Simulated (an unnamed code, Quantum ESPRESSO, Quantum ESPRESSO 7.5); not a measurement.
## Work function of Pb(111), 5 layers

How much energy does it take to lift an electron out of Pb(111), 5 layers, and how far do the settings matter?

Method: plane-wave DFT, PBE, GBRV ultrasoft pseudopotentials (cross-check by the unnamed code with PAW datasets), in Quantum ESPRESSO 7.5.

The experiments to compare with:

“Anisotropic work function of elemental crystals” (2019, arxiv:1902.07811) quotes from earlier work for Pb (polycrystalline sample, no single face): work function, loosely compared (polycrystalline sample, no single face) 4.25 eV.

## Step 1: Set-up

The cell holds 5 atoms: 5 Pb. Its edges and angles: a = 3.500 Å, b = 3.500 Å, c = 27.432 Å, α = 90.0°, β = 90.0°, γ = 60.0°. It derives from Pb. Vacuum lies along c.

## Step 2: Relaxation with pw.x

BFGS moves the free atoms until their forces fall under forc_conv_thr; those flagged 0 0 0 are held.

Contents of relax.in:

```
&control
  prefix = 'relax'
  outdir = './out'
  pseudo_dir = './pseudo'
  nstep = 40
  forc_conv_thr = 0.001
  calculation = 'relax'
/
&system
  ibrav = 0
  nat = 5
  ntyp = 1
  ecutwfc = 40
  ecutrho = 200
  occupations = 'smearing'
  smearing = 'mv'
  degauss = 0.02
/
&electrons
  conv_thr = 1e-07
  mixing_beta = 0.4
  electron_maxstep = 120
  mixing_mode = 'local-TF'
/
&ions
/
ATOMIC_SPECIES
  Pb  207.2000  pb_pbe_v1.uspp.F.UPF
CELL_PARAMETERS angstrom
  3.50017856687341 0.00000000000000 0.00000000000000
  1.75008928343671 3.03124355669418 0.00000000000000
  0.00000000000000 0.00000000000000 27.43153532995459
ATOMIC_POSITIONS crystal
  Pb  0.666666666700 0.666666666700 0.291635152892
  Pb  0.000000000000 0.000000000000 0.395817576446
  Pb  0.333333333300 0.333333333300 0.500000000000 0 0 0
  Pb  0.666666666700 0.666666666700 0.604182423554
  Pb  0.000000000000 0.000000000000 0.708364847108
K_POINTS automatic
  12 12 1 0 0 0
```

The run is started by

```sh
$ OMP_NUM_THREADS=1 mpirun -n 4 pw.x -nk 4 -in relax.in > relax.out
```

What it wrote:

```text
Program PWSCF v.7.5 starts
[citation notice left out]

     Parallel version (MPI & OpenMP), running on       4 processor cores
     Number of MPI processes:                 4
     Threads/MPI process:                     1

     MPI processes distributed on     1 nodes
[...]
Current dimensions of program PWSCF are:
     Max number of different atomic species (ntypx) = 10
     Max number of k-points (npk) =  40000
     Max angular momentum in pseudopotentials (lmaxx) =  4
     Message from routine setup:
     using ibrav=0 with symmetry is DISCOURAGED, use correct ibrav instead

     K-points division:     npool     =       4
     Subspace diagonalization in iterative solution of the eigenvalue problem:
     a serial algorithm will be used

     G-vector sticks info
     --------------------
     sticks:   dense  smooth     PW     G-vecs:    dense   smooth      PW
     Sum         595     475    151                93719    66971   11715

     Using Slab Decomposition

     bravais-lattice index     =            0
     lattice parameter (alat)  =       6.6144  a.u.
     unit-cell volume          =    1964.0736 (a.u.)^3
     number of atoms/cell      =            5
     number of atomic types    =            1
     number of electrons       =        70.00
     number of Kohn-Sham states=           42
     kinetic-energy cutoff     =      40.0000  Ry
     charge density cutoff     =     200.0000  Ry
     scf convergence threshold =      1.0E-07
     mixing beta               =       0.4000
     number of iterations used =            8  local-TF  mixing
     energy convergence thresh.=      1.0E-04
     force convergence thresh. =      1.0E-03
     Exchange-correlation= SLA  PW   PBE  PBE
                           (   1   4   3   4   0   0   0)
     nstep                     =           40

     celldm(1)=   6.614379  celldm(2)=   0.000000  celldm(3)=   0.000000
     celldm(4)=   0.000000  celldm(5)=   0.000000  celldm(6)=   0.000000

     crystal axes: (cart. coord. in units of alat)
               a(1) = (   1.000000   0.000000   0.000000 )
               a(2) = (   0.500000   0.866025   0.000000 )
               a(3) = (   0.000000   0.000000   7.837182 )

     reciprocal axes: (cart. coord. in units 2 pi/alat)
               b(1) = (  1.000000 -0.577350  0.000000 )
               b(2) = (  0.000000  1.154701  0.000000 )
               b(3) = (  0.000000  0.000000  0.127597 )

     PseudoPot. # 1 for Pb read from file:
     ./pseudo/pb_pbe_v1.uspp.F.UPF
     Pseudo is Ultrasoft + core correction, Zval = 14.0
     Generated by new atomic code, or converted to UPF format
     Using radial grid of  899 points,  6 beta functions with:
                l(1) =   0
                l(2) =   0
                l(3) =   1
                l(4) =   1
                l(5) =   2
                l(6) =   2
     Q(r) pseudized with  6 coefficients,  rinner =    1.000   1.000   1.000
                                                       1.000   1.000

     atomic species   valence    mass     pseudopotential
     Pb               14.00   207.20000     Pb( 1.00)

     12 Sym. Ops., with inversion, found ( 6 have fractional translation)

   Cartesian axes

     site n.     atom                  positions (alat units)
         1        Pb     tau(   1) = (   1.0000000   0.5773503   2.2855977  )
         2        Pb     tau(   2) = (   0.0000000   0.0000000   3.1020943  )
         3        Pb     tau(   3) = (   0.5000000   0.2886751   3.9185908  )
         4        Pb     tau(   4) = (   1.0000000   0.5773503   4.7350874  )
         5        Pb     tau(   5) = (   0.0000000   0.0000000   5.5515840  )

     number of k points=    19  Marzari-Vanderbilt smearing, width (Ry)=  0.0200
                       cart. coord. in units 2pi/alat
        k(    1) = (   0.0000000   0.0000000   0.0000000), wk =   0.0138889
        k(    2) = (   0.0000000   0.0962250   0.0000000), wk =   0.0833333
        k(    3) = (   0.0000000   0.1924501   0.0000000), wk =   0.0833333
        k(    4) = (   0.0000000   0.2886751   0.0000000), wk =   0.0833333
        k(    5) = (   0.0000000   0.3849002   0.0000000), wk =   0.0833333
        k(    6) = (   0.0000000   0.4811252   0.0000000), wk =   0.0833333
        k(    7) = (   0.0000000  -0.5773503   0.0000000), wk =   0.0416667
        k(    8) = (   0.0833333   0.1443376   0.0000000), wk =   0.0833333
        k(    9) = (   0.0833333   0.2405626   0.0000000), wk =   0.1666667
        k(   10) = (   0.0833333   0.3367877   0.0000000), wk =   0.1666667
[...]
k(   19) = (   0.3333333  -0.5773503   0.0000000), wk =   0.0277778

     Dense  grid:    93719 G-vectors     FFT dimensions: (  30,  30, 240)

     Smooth grid:    66971 G-vectors     FFT dimensions: (  27,  27, 216)

     Estimated max dynamical RAM per process >     170.40 MB

     Estimated total dynamical RAM >     612.95 MB

     Check: negative core charge=   -0.000007

     Initial potential from superposition of free atoms

     starting charge      69.9882, renormalised to      70.0000

     negative rho (up, down):  7.928E-02 0.000E+00
     Starting wfcs are   45 randomized atomic wfcs

     total cpu time spent up to now is        1.5 secs

     per-process dynamical memory:    87.6 Mb

     Self-consistent Calculation

     iteration #  1     ecut=    40.00 Ry     beta= 0.40
     Davidson diagonalization with overlap
     ethr =  1.00E-02,  avg # of iterations =  2.8

     Threshold (ethr) on eigenvalues was too large:
     Diagonalizing with lowered threshold

     Davidson diagonalization with overlap
     ethr =  9.35E-05,  avg # of iterations =  4.8

     negative rho (up, down):  7.808E-02 0.000E+00

     total cpu time spent up to now is        8.5 secs

     total energy              =    -820.75920940 Ry
     estimated scf accuracy    <       0.07637416 Ry

     iteration #  2     ecut=    40.00 Ry     beta= 0.40
[...]
negative rho (up, down):  7.722E-02 0.000E+00

[...]
total energy              =    -820.74957076 Ry
     estimated scf accuracy    <       0.04827009 Ry

     iteration #  3     ecut=    40.00 Ry     beta= 0.40
[...]
negative rho (up, down):  7.811E-02 0.000E+00

[...]
total energy              =    -820.75345256 Ry
     estimated scf accuracy    <       0.00253630 Ry

     iteration #  4     ecut=    40.00 Ry     beta= 0.40
[...]
negative rho (up, down):  7.877E-02 0.000E+00

[...]
ethr =  2.08E-08,  avg # of iterations =  2.6

     negative rho (up, down):  8.135E-02 0.000E+00

     total cpu time spent up to now is       77.8 secs

     total energy              =    -820.75386602 Ry
     estimated scf accuracy    <       0.00001671 Ry

[...]
iteration # 11     ecut=    40.00 Ry     beta= 0.40
[...]
negative rho (up, down):  8.134E-02 0.000E+00

[...]
End of self-consistent calculation

[...]
the Fermi energy is     4.1746 ev

!    total energy              =    -820.75386637 Ry
     estimated scf accuracy    <          8.1E-10 Ry
     smearing contrib. (-TS)   =      -0.00127390 Ry
     internal energy E=F+TS    =    -820.75259247 Ry

     The total energy is F=E-TS. E is the sum of the following terms:
     one-electron contribution =   -3478.65862334 Ry
     hartree contribution      =    1774.69048845 Ry
     xc contribution           =    -316.88229086 Ry
     ewald contribution        =    1200.09783328 Ry

     convergence has been achieved in  11 iterations

     negative rho (up, down):  8.134E-02 0.000E+00

     Forces acting on atoms (cartesian axes, Ry/au):

     atom    1 type  1   force =     0.00000000    0.00000000    0.00098955
     atom    2 type  1   force =    -0.00000000   -0.00000000   -0.00718206
     atom    3 type  1   force =     0.00000000    0.00000000    0.00000000
     atom    4 type  1   force =     0.00000000    0.00000000    0.00718206
     atom    5 type  1   force =     0.00000000   -0.00000000   -0.00098955

     Total force =     0.010253     Total SCF correction =     0.000241
     Energy error            =      1.4E-04 Ry
     Gradient error          =      7.2E-03 Ry/Bohr

     number of scf cycles    =   3
     number of bfgs steps    =   2

     energy             old  =    -820.7537231285 Ry
     energy             new  =    -820.7538663654 Ry

     CASE: energy            _new < energy            _old

     new trust radius        =       0.0139448631 bohr
     new conv_thr            =       0.0000000014 Ry

ATOMIC_POSITIONS (crystal)
Pb               0.6666666667        0.6666666667        0.2917305062
Pb               0.0000000000       -0.0000000000        0.3952061945
Pb               0.3333333333        0.3333333333        0.5000000000    0   0   0
Pb               0.6666666667        0.6666666667        0.6047938055
Pb              -0.0000000000        0.0000000000        0.7082694938

[...]
NEW-OLD atomic charge density approx. for the potential

     Check: negative core charge=   -0.000007

     negative rho (up, down):  8.305E-02 0.000E+00

     total cpu time spent up to now is      122.8 secs

     per-process dynamical memory:    96.0 Mb

[...]
!    total energy              =    -820.75406134 Ry
[...]
Total force =     0.009117     Total SCF correction =     0.000244
[...]
number of bfgs steps    =   3
[...]
energy             new  =    -820.7540613440 Ry
[...]
new trust radius        =       0.0209172946 bohr
[...]
!    total energy              =    -820.75430926 Ry
[...]
Total force =     0.007428     Total SCF correction =     0.000187
[...]
number of bfgs steps    =   4
[...]
energy             new  =    -820.7543092551 Ry
[...]
new trust radius        =       0.0313759419 bohr
[...]
!    total energy              =    -820.75458347 Ry
[...]
Total force =     0.005049     Total SCF correction =     0.000172
[...]
number of bfgs steps    =   5
[...]
energy             new  =    -820.7545834695 Ry
[...]
new trust radius        =       0.0470639129 bohr
[...]
!    total energy              =    -820.75486883 Ry
[...]
Total force =     0.003895     Total SCF correction =     0.000071
[...]
number of bfgs steps    =   9
[...]
energy             new  =    -820.7548688302 Ry
[...]
new trust radius        =       0.0163030603 bohr
[...]
Self-consistent Calculation

     iteration #  1     ecut=    40.00 Ry     beta= 0.40
     Davidson diagonalization with overlap
     ethr =  1.00E-06,  avg # of iterations =  8.3

     Threshold (ethr) on eigenvalues was too large:
     Diagonalizing with lowered threshold

     Davidson diagonalization with overlap
     ethr =  1.80E-08,  avg # of iterations =  3.2

     negative rho (up, down):  8.323E-02 0.000E+00

     total cpu time spent up to now is      429.2 secs

     total energy              =    -820.75493482 Ry
     estimated scf accuracy    <       0.00001753 Ry

[...]
iteration #  9     ecut=    40.00 Ry     beta= 0.40
[...]
negative rho (up, down):  8.325E-02 0.000E+00

[...]
End of self-consistent calculation

          k = 0.0000 0.0000 0.0000 (  8445 PWs)   bands (ev):

   -13.0302 -13.0083 -13.0080 -12.9881 -12.9881 -12.9522 -12.9522 -12.9514
   -12.9514 -12.9393 -12.9371 -12.9356 -12.9356 -12.9207 -12.9207 -12.8399
   -12.8399 -12.8264 -12.8264 -12.8241 -12.8241 -12.7199 -12.7199 -12.7029
   -12.7029  -7.4354  -7.1197  -6.3167  -5.2143  -4.4670   0.4987   1.9020
     3.9401   6.0420   7.2918   7.4245   8.7642   8.8446   9.8611   9.8611
    10.1042  10.1042

          k = 0.0000 0.0962 0.0000 (  8467 PWs)   bands (ev):

   -13.0236 -13.0029 -13.0026 -12.9908 -12.9729 -12.9583 -12.9577 -12.9398
   -12.9381 -12.9365 -12.9285 -12.9273 -12.9236 -12.9148 -12.9082 -12.8501
   -12.8455 -12.8307 -12.8252 -12.8242 -12.8209 -12.7280 -12.7195 -12.7136
   -12.7023  -7.3169  -7.0013  -6.2019  -5.1078  -4.3706   0.6316   2.0196
     4.0289   6.1059   7.3827   7.5225   8.5189   8.7151   8.8624   8.9534
     9.3701   9.4786

          k = 0.0000 0.1925 0.0000 (  8437 PWs)   bands (ev):

   -13.0314 -13.0081 -13.0052 -12.9788 -12.9545 -12.9503 -12.9445 -12.9349
   -12.9319 -12.9181 -12.9098 -12.9011 -12.8922 -12.8868 -12.8790 -12.8683
   -12.8510 -12.8369 -12.8163 -12.8133 -12.8048 -12.7459 -12.7392 -12.7188
   -12.7006  -6.9617  -6.6468  -5.8596  -4.7919  -4.0855   1.0206   2.3557
     4.2332   5.9763   6.3763   6.9001   7.1541   7.7048   7.9285   8.1445
     8.4848   8.6122

          k = 0.0000 0.2887 0.0000 (  8402 PWs)   bands (ev):

   -13.0592 -13.0321 -13.0244 -12.9720 -12.9656 -12.9573 -12.9339 -12.9216
   -12.9201 -12.9134 -12.8965 -12.8912 -12.8854 -12.8624 -12.8537 -12.8277
   -12.8261 -12.8050 -12.7832 -12.7714 -12.7657 -12.7627 -12.7508 -12.7178
   -12.6982  -6.3739  -6.0626  -5.3007  -4.2845  -3.6358   1.6242   2.8038
     3.7588   4.2908   4.8810   5.2215   6.1034   6.4386   7.2812   7.6376
     8.0059   8.2767

          k = 0.0000 0.3849 0.0000 (  8368 PWs)   bands (ev):

   -13.0887 -13.0574 -13.0451 -12.9948 -12.9811 -12.9782 -12.9437 -12.9359
   -12.9290 -12.9261 -12.9023 -12.8976 -12.8590 -12.8581 -12.8014 -12.7760
   -12.7705 -12.7672 -12.7598 -12.7370 -12.7234 -12.7232 -12.7183 -12.7067
   -12.6915  -5.5751  -5.2753  -4.5661  -3.6530  -3.1113   1.9582   2.1721
     2.4565   3.0819   3.4811   4.4412   4.5612   5.9903   6.9685   7.3339
     7.3477   8.1873

          k = 0.0000 0.4811 0.0000 (  8374 PWs)   bands (ev):

   -13.1102 -13.0755 -13.0600 -13.0233 -12.9946 -12.9828 -12.9689 -12.9516
   -12.9431 -12.9383 -12.9171 -12.9048 -12.8616 -12.8264 -12.7620 -12.7565
   -12.7386 -12.7330 -12.7252 -12.7105 -12.7072 -12.6988 -12.6850 -12.6675
   -12.6641  -4.6407  -4.3819  -3.8132  -3.1391  -2.7755   0.6984   1.1761
     1.4834   2.0994   2.7388   3.8852   5.0681   6.0093   6.5438   6.9206
     6.9277   7.7761

[...]
1.4036
[key lines of the parts left out:]
total energy              =    -820.75493466 Ry
the Fermi energy is     4.1696 ev
convergence has been achieved in   9 iterations
```

Elapsed: 12 min, on 4 MPI ranks of Arm Neoverse V2, shared host; peak memory 0.79 GiB; 48 min of CPU time.

Relaxation path:

| step | energy less that of the first step (eV) | largest force (eV/Å) |
| --- | --- | --- |
| 1 | 0.0000 | 0.2173 |
| 2 | -0.0019 | 0.1962 |
| 3 | -0.0039 | 0.1847 |
| 4 | -0.0065 | 0.1650 |
| 5 | -0.0099 | 0.1350 |
| 6 | -0.0136 | 0.0894 |
| 7 | -0.0163 | 0.0542 |
| 8 | -0.0166 | 0.0638 |
| 9 | -0.0169 | 0.0674 |
| 10 | -0.0175 | 0.0689 |
| 11 | -0.0184 | 0.0705 |
| 12 | -0.0196 | 0.0668 |
| 13 | -0.0212 | 0.0593 |
| 14 | -0.0231 | 0.0438 |
| 15 | -0.0245 | 0.0245 |
| 16 | -0.0247 | 0.0154 |

The atoms that moved most (Å):

| atom | dx | dy | dz | length |
| --- | --- | --- | --- | --- |
| Pb2 | 0.000 | 0.000 | -0.155 | 0.155 |
| Pb4 | 0.000 | 0.000 | 0.155 | 0.155 |
| Pb5 | 0.000 | 0.000 | 0.125 | 0.125 |
| Pb1 | 0.000 | 0.000 | -0.125 | 0.125 |

The relaxation lowers the energy by 5 meV an atom. On the free atoms the largest force ends at 0.015 eV/Å.

This step gave:

| Quantity | Value |
| --- | --- |
| free energy | -11166.9461 eV |
| Fermi energy | 4.129 eV |

[end of part 1 of 6]

[Logs are printed without paths, hosts, clocks, repeated set-up lines and the standing remarks that a program may print on its own settings, such as how far it seeks lower states.]

[Hosts, paths, dates, database ids (printed as entryN), source tags and the programs' standing remarks are cut or masked in the printed files.]

[Maps of the electrostatic potential energy from the unnamed code leave out the sawtooth potential of an applied field or a dipole correction, so their vacuum need not be flat; planar profiles and work functions include it.]
